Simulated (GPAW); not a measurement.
## Core-hole calculation of the S K edge in ZnS (F-43m)

How does the S K edge of ZnS (F-43m) move when the bonds are compressed or stretched?

Calculated with GPAW 26.7.0; X-ray absorption from dipole matrix elements to empty bands, plane-wave PAW LDA.

This is a report of a sequence of runs, with most program output left out.

The database entry behind the starting cell differs from later determinations by our own check (about 0.1 % short), so it need not match the best structure at ambient conditions.

## (1) Set-up

Symmetry: F-43m, No. 216, cubic system. The conventional cell has a = 5.404 Å, b = 5.404 Å, c = 5.404 Å, α = 90.00°, β = 90.00°, γ = 90.00°. Zn has 4 S at 2.34 Å nearest. Nearest to S lie 4 Zn at 2.34 Å. Farther neighbours and most contacts between anions are not listed.

Coordinates:

```
Zn S
1.0
     0.00000    2.70200    2.70200
     2.70200    0.00000    2.70200
     2.70200    2.70200    0.00000
Zn S
1 1
Direct
  0.75000 0.75000 0.75000
  0.00000 0.00000 0.00000
```

## (2) Ground state of the crystal

The ground state comes first: it tells whether the system has a gap, which decides how the excited electron is treated.

Input file scf.py:

```python
import numpy as np
from ase import Atoms
from ase.parallel import parprint, paropen
from gpaw import GPAW, PW, FermiDirac, Mixer, MixerDif, setup_paths
from gpaw.test import gen
setup_paths.insert(0, '.')
gen('S', name='nch1s', xcname='LDA', corehole=(1, 0, 0), write_xml=True)
from gpaw.mpi import world
world.barrier()

atoms = Atoms('ZnS',
    cell=[[0, 2.702, 2.702],
     [2.702, 0, 2.702],
     [2.702, 2.702, 0]],
    scaled_positions=[[0.75, 0.75, 0.75],
     [0, 0, 0]],
    pbc=True)
atoms.calc = calc = GPAW(legacy_gpaw=True, mode=PW(430, force_complex_dtype=True), xc='LDA', setups={1: 'nch1s'},
    kpts={'size': (8, 8, 8), 'gamma': True}, occupations=FermiDirac(0.05),
    charge=0, mixer=Mixer(0.1, 5, 50), maxiter=150,
    convergence={'density': 0.0001, 'eigenstates': 1e-6}, txt='scf.txt')
energy = atoms.get_potential_energy() + calc.get_reference_energy()
ef = calc.get_fermi_level()
out = dict(energy=energy, fermi=ef, forces=atoms.get_forces().tolist())
parprint(f'all-electron energy {energy:.4f} eV, Fermi level {ef:.4f} eV')
ev = np.array([[calc.get_eigenvalues(k, s) for k in range(len(calc.get_ibz_k_points()))] for s in range(calc.get_number_of_spins())])
out['homo'], out['lumo'], out['counts'] = ev[ev < ef].max(), ev[ev > ef].min(), sorted(set((ev < ef).sum((0, 2)).tolist()))
out['filled'] = (ev[:, 0] < ef).sum(1).tolist()
import json
with paropen('out.json', 'w') as f:
    json.dump(out, f)
```

The run is started by

```
> OMP_NUM_THREADS=1 mpirun -n 4 gpaw python scf.py
```

It took 3.3 s on 4 MPI ranks of Arm Neoverse V2, shared host; peak memory 0.16 GiB.

The mesh shows a gap of 1.86 eV, so the hole is first treated in a charged cell, without the excited electron.

## (3) Reference energy of the supercell

The photon energy needs a difference of total energies, so the cell and mesh of the coming hole run are first run without a hole.

scf.py: that of step 2 with these lines changed.

```diff
@@ -10,11 +10,17 @@
 
-atoms = Atoms('ZnS',
-    cell=[[0, 2.702, 2.702],
-     [2.702, 0, 2.702],
-     [2.702, 2.702, 0]],
-    scaled_positions=[[0.75, 0.75, 0.75],
-     [0, 0, 0]],
+atoms = Atoms('Zn4S4',
+    cell=[[0, -5.404, 0],
+     [-5.404, 0, 0],
+     [0, 0, -5.404]],
+    scaled_positions=[[0.25, 0.25, 0.25],
+     [0.75, 0.25, 0.75],
+     [0.25, 0.75, 0.75],
+     [0.75, 0.75, 0.25],
+     [0, 0, 0],
+     [0.5, 0, 0.5],
+     [0, 0.5, 0.5],
+     [0.5, 0.5, 0]],
     pbc=True)
-atoms.calc = calc = GPAW(legacy_gpaw=True, mode=PW(430, force_complex_dtype=True), xc='LDA', setups={1: 'nch1s'},
-    kpts={'size': (8, 8, 8), 'gamma': True}, occupations=FermiDirac(0.05),
+atoms.calc = calc = GPAW(legacy_gpaw=True, mode=PW(430, force_complex_dtype=True), xc='LDA', setups={4: 'nch1s'},
+    kpts={'size': (3, 3, 3), 'gamma': True}, occupations=FermiDirac(0.02),
     charge=0, mixer=Mixer(0.1, 5, 50), maxiter=150,
```

The job ended after 6.1 s (4 MPI ranks; peak memory 0.21 GiB).

Reference energy: -238482.908 eV with the cores included.

## (4) Spectrum with FCH, S atom 2

The holes are 5.4 Å apart. In GPAW the data set carries the hole's charge, so charge=0 means a charged cell and charge=-1 a neutral one. The excited electron is left out and a uniform background balances the charge. After the field has converged, empty bands are computed with the density fixed and the dipole matrix elements are summed.

The absorber has 4 Zn at 2.34 Å (tetrahedral, site symmetry -43m).

Input file xas.py:

```python
import numpy as np
from ase import Atoms
from ase.parallel import parprint, paropen
from gpaw import GPAW, PW, FermiDirac, Mixer, MixerDif, setup_paths
from gpaw.test import gen
setup_paths.insert(0, '.')
gen('S', name='fch1s', xcname='LDA', corehole=(1, 0, 1), write_xml=True)
from gpaw.mpi import world
world.barrier()

atoms = Atoms('Zn4S4',
    cell=[[0, -5.404, 0],
     [-5.404, 0, 0],
     [0, 0, -5.404]],
    scaled_positions=[[0.25, 0.25, 0.25],
     [0.75, 0.25, 0.75],
     [0.25, 0.75, 0.75],
     [0.75, 0.75, 0.25],
     [0, 0, 0],
     [0.5, 0, 0.5],
     [0, 0.5, 0.5],
     [0.5, 0.5, 0]],
    pbc=True)
atoms.calc = calc = GPAW(legacy_gpaw=True, mode=PW(430, force_complex_dtype=True), xc='LDA', setups={4: 'fch1s'},
    kpts={'size': (3, 3, 3), 'gamma': True}, occupations=FermiDirac(0.02),
    charge=0, mixer=Mixer(0.1, 5, 50), maxiter=150,
    convergence={'density': 0.0001, 'eigenstates': 1e-6}, txt='scf.txt')
energy = atoms.get_potential_energy() + calc.get_reference_energy()
ef = calc.get_fermi_level()
out = dict(energy=energy, fermi=ef, forces=atoms.get_forces().tolist())
parprint(f'all-electron energy {energy:.4f} eV, Fermi level {ef:.4f} eV')
ev = np.array([[calc.get_eigenvalues(k, s) for k in range(len(calc.get_ibz_k_points()))] for s in range(calc.get_number_of_spins())])
out['homo'], out['lumo'], out['counts'] = ev[ev < ef].max(), ev[ev > ef].min(), sorted(set((ev < ef).sum((0, 2)).tolist()))
out['filled'] = (ev[:, 0] < ef).sum(1).tolist()

from ase.units import Ha
from gpaw.xas import dipole_matrix_elements
nb = int(calc.get_number_of_electrons() / 2) + 97
top, nb = nb, nb + 8 + nb // 12
nscf = calc.fixed_density(kpts={'size': (5, 5, 5), 'gamma': True}, nbands=nb,
    convergence={'bands': top, 'eigenstates': 5e-3}, maxiter=60, txt='nscf.txt')
cell = atoms.cell.array
ops = [cell.T @ U.T @ np.linalg.inv(cell.T) for U in nscf.wfs.kd.symmetry.op_scc]
filled = [36]  # bands filled in the ground state, by spin
E = np.arange(-6, 34, 0.1)
fwhm = np.interp(E, [4, 25], [0.9, 3.5])
Y, X, zero, highest = 0, 0, 1e9, 1e9
for spin in range(nscf.get_number_of_spins()):
    wfs = nscf.wfs
    mine = wfs.bd.get_slice()  # this rank's bands
    A = dipole_matrix_elements(wfs.setups[4])
    eps = np.zeros((wfs.kd.nibzkpts, nb))
    d = np.zeros((3, A.shape[1], wfs.kd.nibzkpts, nb), complex)
    for kpt in wfs.kpt_u:
        if kpt.s == spin and 4 in kpt.P_ani:
            eps[kpt.k, mine] = kpt.eps_n * Ha
            d[:, :, kpt.k, mine] = (kpt.weight * wfs.nspins / 2) ** 0.5 * np.inner(A, kpt.P_ani[4])
    world.sum(eps)
    world.sum(d)
    T = np.einsum('amkn,bmkn->abkn', d, d.conj()).real
    T = sum(np.einsum('ai,ijkn,bj->abkn', R, T, R) for R in ops) / len(ops)
    empty = np.ones_like(eps, bool) & (np.arange(nb) >= filled[spin])
    zero, highest = min(zero, eps[empty].min()), min(highest, eps[:, top - 1].min())
    lines = [(eps, T, empty)] if spin == 0 else lines + [(eps, T, empty)]
for eps, T, empty in lines:
    f = np.einsum('aakn->akn', T).reshape(3, -1)
    x = eps.ravel() - zero
    w = np.interp(x, E, fwhm) / 2.35482
    g = np.exp(-0.5 * ((E[:, None] - x) / w) ** 2) / (w * (2 * np.pi) ** 0.5)
    Y = Y + (f * empty.ravel()) @ g.T
    X = X + (f * ~empty.ravel()) @ g.T
out.update(E=E.round(2).tolist(), xas=Y.tolist(), xes=X.tolist(), zero=zero, valid=highest - zero, nk=len(eps), nb=nb)
for i in range(0, len(E), 10):
    parprint(f'{E[i]:7.2f}', *(f'{v:10.3e}' for v in Y[:, i]))
import json
with paropen('out.json', 'w') as f:
    json.dump(out, f)
```

The run is started by

```
> OMP_NUM_THREADS=1 mpirun -n 4 gpaw python xas.py
```

Run time: 25 s. Hardware: 4 MPI ranks; peak memory 0.25 GiB; 1.7 min of CPU time.

The S K spectrum, S atom 2, full core hole (charged cell) (energy from the lowest empty level; intensity scaled to a mean of 1 over the first 20 eV):

```
E (eV)  intensity
 -2.00       0.00
 -1.25       0.00
 -0.50       0.00
  0.25       0.03
  1.00       0.24
  1.75       1.01
  2.50       1.78
  3.25       1.80
  4.00       1.73
  4.75       1.33
  5.50       1.21
  6.25       1.60
  7.00       1.54
  7.75       1.36
  8.50       0.96
  9.25       0.79
 10.00       0.59
 10.75       0.45
 11.50       0.50
 12.25       0.66
 13.00       0.87
 13.75       1.03
 14.50       1.08
 15.25       1.11
 16.00       1.12
 16.75       1.04
 17.50       0.86
 18.25       0.71
 19.00       0.65
 19.75       0.65
 20.50       0.66
 21.25       0.68
 22.00       0.70
 22.75       0.71
 23.50       0.70
 24.25       0.70
 25.00       0.74
 25.75       0.84
 26.50       0.98
 27.25       1.11
 28.00       1.18
 28.75       1.17
 29.50       1.10
 30.25       0.99
 31.00       0.88
 31.75       0.80
```

Main maxima below 24 eV (height): 2.9 eV (1.97), 4.1 eV (1.74), 6.5 eV (1.62) and 15.8 eV (1.12). A K edge sees empty p states on the absorber.

The hole costs E(hole) − E(ground) = 2469.09 eV, and the lowest empty level of the hole cell on the spectrum's mesh lies at 4.89 eV, which puts the zero at 2473.98 eV. One term is added: -16.82 eV, since the hole is spin-paired here and a spin-polarised one costs that much less in the free atom (computed apart). The photon energy is then 2457.16 eV. The functional and the charged cell's background leave an error in such absolute values: in the free atom LDA prices this hole 9.1 eV below PBE (computed apart), and PBE is itself good to a few eV.

## (5) Supercell without a hole, the energy reference

The cell changes for the next run, so it gets a reference energy of its own.

The cell differs from the one that the last finished run ended in (a 5.404 → 5.294 Å, b 5.404 → 5.294 Å, c 5.404 → 5.294 Å).

scf.py: that of step 3 with these lines changed.

```diff
@@ -11,5 +11,5 @@
 atoms = Atoms('Zn4S4',
-    cell=[[0, -5.404, 0],
-     [-5.404, 0, 0],
-     [0, 0, -5.404]],
+    cell=[[0, -5.29368333, 0],
+     [-5.29368333, 0, 0],
+     [0, 0, -5.29368333]],
     scaled_positions=[[0.25, 0.25, 0.25],
```

The run is started by

```
> OMP_NUM_THREADS=1 mpirun -n 4 gpaw python scf.py
```

Elapsed: 6.1 s, on 4 MPI ranks; peak memory 0.21 GiB; 24 s of CPU time.

Reference energy: -238483.063 eV with the cores included.

## (6) Spectrum with FCH, S atom 2

Shorter bonds are expected to push antibonding states and scattering resonances up, and longer ones down; the cell is scaled to test that.

Changed against the first core-hole run: volume scale from 1 to 0.94.

xas.py: that of step 4 with these lines changed.

```diff
@@ -11,5 +11,5 @@
 atoms = Atoms('Zn4S4',
-    cell=[[0, -5.404, 0],
-     [-5.404, 0, 0],
-     [0, 0, -5.404]],
+    cell=[[0, -5.29368333, 0],
+     [-5.29368333, 0, 0],
+     [0, 0, -5.29368333]],
     scaled_positions=[[0.25, 0.25, 0.25],
@@ -37,3 +37,3 @@
 from gpaw.xas import dipole_matrix_elements
-nb = int(calc.get_number_of_electrons() / 2) + 97
+nb = int(calc.get_number_of_electrons() / 2) + 91
 top, nb = nb, nb + 8 + nb // 12
```

The run is started by

```
> OMP_NUM_THREADS=1 mpirun -n 4 gpaw python xas.py
```

Run time: 23 s. Hardware: 4 MPI ranks; peak memory 0.24 GiB; 91 s of CPU time.

```
E (eV)  first run  this run
  -2.0       0.00      0.00
  -1.0       0.00      0.00
   0.0       0.01      0.01
   1.0       0.24      0.26
   2.0       1.33      1.37
   3.0       1.95      1.74
   4.0       1.73      1.95
   5.0       1.10      1.02
   6.0       1.52      1.50
   7.0       1.54      1.54
   8.0       1.24      1.18
   9.0       0.82      0.82
  10.0       0.59      0.63
  11.0       0.45      0.49
  12.0       0.60      0.61
  13.0       0.87      0.85
  14.0       1.05      1.03
  15.0       1.10      1.06
  16.0       1.12      1.08
  17.0       0.99      1.03
  18.0       0.75      0.82
  19.0       0.65      0.66
  20.0       0.65      0.63
  21.0       0.68      0.64
  22.0       0.70      0.66
  23.0       0.70      0.68
  24.0       0.70      0.67
  25.0       0.74      0.66
  26.0       0.88      0.73
  27.0       1.07      0.90
  28.0       1.18      1.10
  29.0       1.15      1.20
  30.0       1.02      1.15
  31.0       0.88      1.01
```

Against the first run the r.m.s. difference is 5 %. Another feature, at 4.0 eV (1.95), becomes the highest below 16 eV; the one at 2.9 eV (1.97) is now at 2.7 eV (1.81).

The photon energy of the zero moves by +0.34 eV.

## (7) Reference energy of the supercell

The cell differs from the one that the last finished run ended in (a 5.294 → 5.349 Å, b 5.294 → 5.349 Å, c 5.294 → 5.349 Å).

scf.py: that of step 5 with these lines changed.

```diff
@@ -11,5 +11,5 @@
 atoms = Atoms('Zn4S4',
-    cell=[[0, -5.29368333, 0],
-     [-5.29368333, 0, 0],
-     [0, 0, -5.29368333]],
+    cell=[[0, -5.34941041, 0],
+     [-5.34941041, 0, 0],
+     [0, 0, -5.34941041]],
     scaled_positions=[[0.25, 0.25, 0.25],
```

The run is started by

```
> OMP_NUM_THREADS=1 mpirun -n 4 gpaw python scf.py
```

Elapsed: 6.7 s, on 4 MPI ranks; peak memory 0.21 GiB; 26 s of CPU time.

Reference energy: -238483.019 eV with the cores included.

## (8) Spectrum with FCH, S atom 2

Changed against the first core-hole run: volume scale from 1 to 0.97.

xas.py: that of step 6 with these lines changed.

```diff
@@ -11,5 +11,5 @@
 atoms = Atoms('Zn4S4',
-    cell=[[0, -5.29368333, 0],
-     [-5.29368333, 0, 0],
-     [0, 0, -5.29368333]],
+    cell=[[0, -5.34941041, 0],
+     [-5.34941041, 0, 0],
+     [0, 0, -5.34941041]],
     scaled_positions=[[0.25, 0.25, 0.25],
@@ -37,3 +37,3 @@
 from gpaw.xas import dipole_matrix_elements
-nb = int(calc.get_number_of_electrons() / 2) + 91
+nb = int(calc.get_number_of_electrons() / 2) + 94
 top, nb = nb, nb + 8 + nb // 12
```

The run is started by

```
> OMP_NUM_THREADS=1 mpirun -n 4 gpaw python xas.py
```

The job ended after 24 s (4 MPI ranks; peak memory 0.24 GiB; 95 s of CPU time).

```
E (eV)  first run  this run
  -2.0       0.00      0.00
  -1.0       0.00      0.00
   0.0       0.01      0.01
   1.0       0.24      0.25
   2.0       1.33      1.35
   3.0       1.95      1.84
   4.0       1.73      1.84
   5.0       1.10      1.05
   6.0       1.52      1.51
   7.0       1.54      1.54
   8.0       1.24      1.21
   9.0       0.82      0.82
  10.0       0.59      0.61
  11.0       0.45      0.47
  12.0       0.60      0.60
  13.0       0.87      0.86
  14.0       1.05      1.04
  15.0       1.10      1.08
  16.0       1.12      1.11
  17.0       0.99      1.01
  18.0       0.75      0.78
  19.0       0.65      0.65
  20.0       0.65      0.64
  21.0       0.68      0.66
  22.0       0.70      0.68
  23.0       0.70      0.69
  24.0       0.70      0.68
  25.0       0.74      0.70
  26.0       0.88      0.80
  27.0       1.07      1.00
  28.0       1.18      1.16
  29.0       1.15      1.19
  30.0       1.02      1.09
  31.0       0.88      0.93
```

The scaled spectrum changes by 3 % r.m.s. The highest intensity below 16 eV goes from 2.9 eV (1.97) to 2.8 eV (1.89).

The photon energy of the zero moves by +0.17 eV.

## (9) Supercell without a hole, the energy reference

The cell differs from the one that the last finished run ended in (a 5.349 → 5.458 Å, b 5.349 → 5.458 Å, c 5.349 → 5.458 Å).

scf.py: that of step 7 with these lines changed.

```diff
@@ -11,5 +11,5 @@
 atoms = Atoms('Zn4S4',
-    cell=[[0, -5.34941041, 0],
-     [-5.34941041, 0, 0],
-     [0, 0, -5.34941041]],
+    cell=[[0, -5.45750843, 0],
+     [-5.45750843, 0, 0],
+     [0, 0, -5.45750843]],
     scaled_positions=[[0.25, 0.25, 0.25],
```

The run is started by

```
> OMP_NUM_THREADS=1 mpirun -n 4 gpaw python scf.py
```

Run time: 5.8 s. Hardware: 4 MPI ranks; peak memory 0.21 GiB.

Reference energy: -238482.736 eV with the cores included.

## (10) Spectrum with FCH, S atom 2

Changed against the first core-hole run: volume scale from 1 to 1.03.

xas.py: that of step 8 with these lines changed.

```diff
@@ -11,5 +11,5 @@
 atoms = Atoms('Zn4S4',
-    cell=[[0, -5.34941041, 0],
-     [-5.34941041, 0, 0],
-     [0, 0, -5.34941041]],
+    cell=[[0, -5.45750843, 0],
+     [-5.45750843, 0, 0],
+     [0, 0, -5.45750843]],
     scaled_positions=[[0.25, 0.25, 0.25],
@@ -37,3 +37,3 @@
 from gpaw.xas import dipole_matrix_elements
-nb = int(calc.get_number_of_electrons() / 2) + 94
+nb = int(calc.get_number_of_electrons() / 2) + 100
 top, nb = nb, nb + 8 + nb // 12
```

The run is started by

```
> OMP_NUM_THREADS=1 mpirun -n 4 gpaw python xas.py
```

The job ended after 25 s (4 MPI ranks; peak memory 0.25 GiB; 1.7 min of CPU time).

```
E (eV)  first run  this run
  -2.0       0.00      0.00
  -1.0       0.00      0.00
   0.0       0.01      0.01
   1.0       0.24      0.23
   2.0       1.33      1.31
   3.0       1.95      2.05
   4.0       1.73      1.61
   5.0       1.10      1.15
   6.0       1.52      1.53
   7.0       1.54      1.53
   8.0       1.24      1.27
   9.0       0.82      0.83
  10.0       0.59      0.57
  11.0       0.45      0.43
  12.0       0.60      0.60
  13.0       0.87      0.89
  14.0       1.05      1.07
  15.0       1.10      1.12
  16.0       1.12      1.13
  17.0       0.99      0.95
  18.0       0.75      0.73
  19.0       0.65      0.65
  20.0       0.65      0.67
  21.0       0.68      0.69
  22.0       0.70      0.71
  23.0       0.70      0.72
  24.0       0.70      0.72
  25.0       0.74      0.79
  26.0       0.88      0.96
  27.0       1.07      1.12
  28.0       1.18      1.18
  29.0       1.15      1.10
  30.0       1.02      0.97
  31.0       0.88      0.84
```

Against the first run the r.m.s. difference is 3 %. The highest intensity below 16 eV goes from 2.9 eV (1.97) to 2.9 eV (2.06).

The photon energy of the zero moves by -0.16 eV.

## (11) Reference energy of the supercell

The cell differs from the one that the last finished run ended in (a 5.458 → 5.510 Å, b 5.458 → 5.510 Å, c 5.458 → 5.510 Å).

scf.py: that of step 9 with these lines changed.

```diff
@@ -11,5 +11,5 @@
 atoms = Atoms('Zn4S4',
-    cell=[[0, -5.45750843, 0],
-     [-5.45750843, 0, 0],
-     [0, 0, -5.45750843]],
+    cell=[[0, -5.50998769, 0],
+     [-5.50998769, 0, 0],
+     [0, 0, -5.50998769]],
     scaled_positions=[[0.25, 0.25, 0.25],
```

The run is started by

```
> OMP_NUM_THREADS=1 mpirun -n 4 gpaw python scf.py
```

Elapsed: 5.7 s, on 4 MPI ranks; peak memory 0.21 GiB; 22 s of CPU time.

Reference energy: -238482.518 eV with the cores included.

(Part 1 of 2 ends here.)

[Logs are printed without paths, hosts, clocks, repeated set-up lines and the standing remarks that a program may print on its own settings, such as how far it seeks lower states.]

[Hosts, paths, dates, database ids (printed as entryN), source tags and the programs' standing remarks are cut or masked in the printed files.]

[Lists of maxima count a maximum above −3 eV only where it reaches 4 % of the highest in the window and stands out from its surroundings by 2 % of it (1.5 % where it reaches 55 %); shoulders and weaker maxima are passed over, and of the rest the first, up to two pre-edge ones and the few strongest are named.]
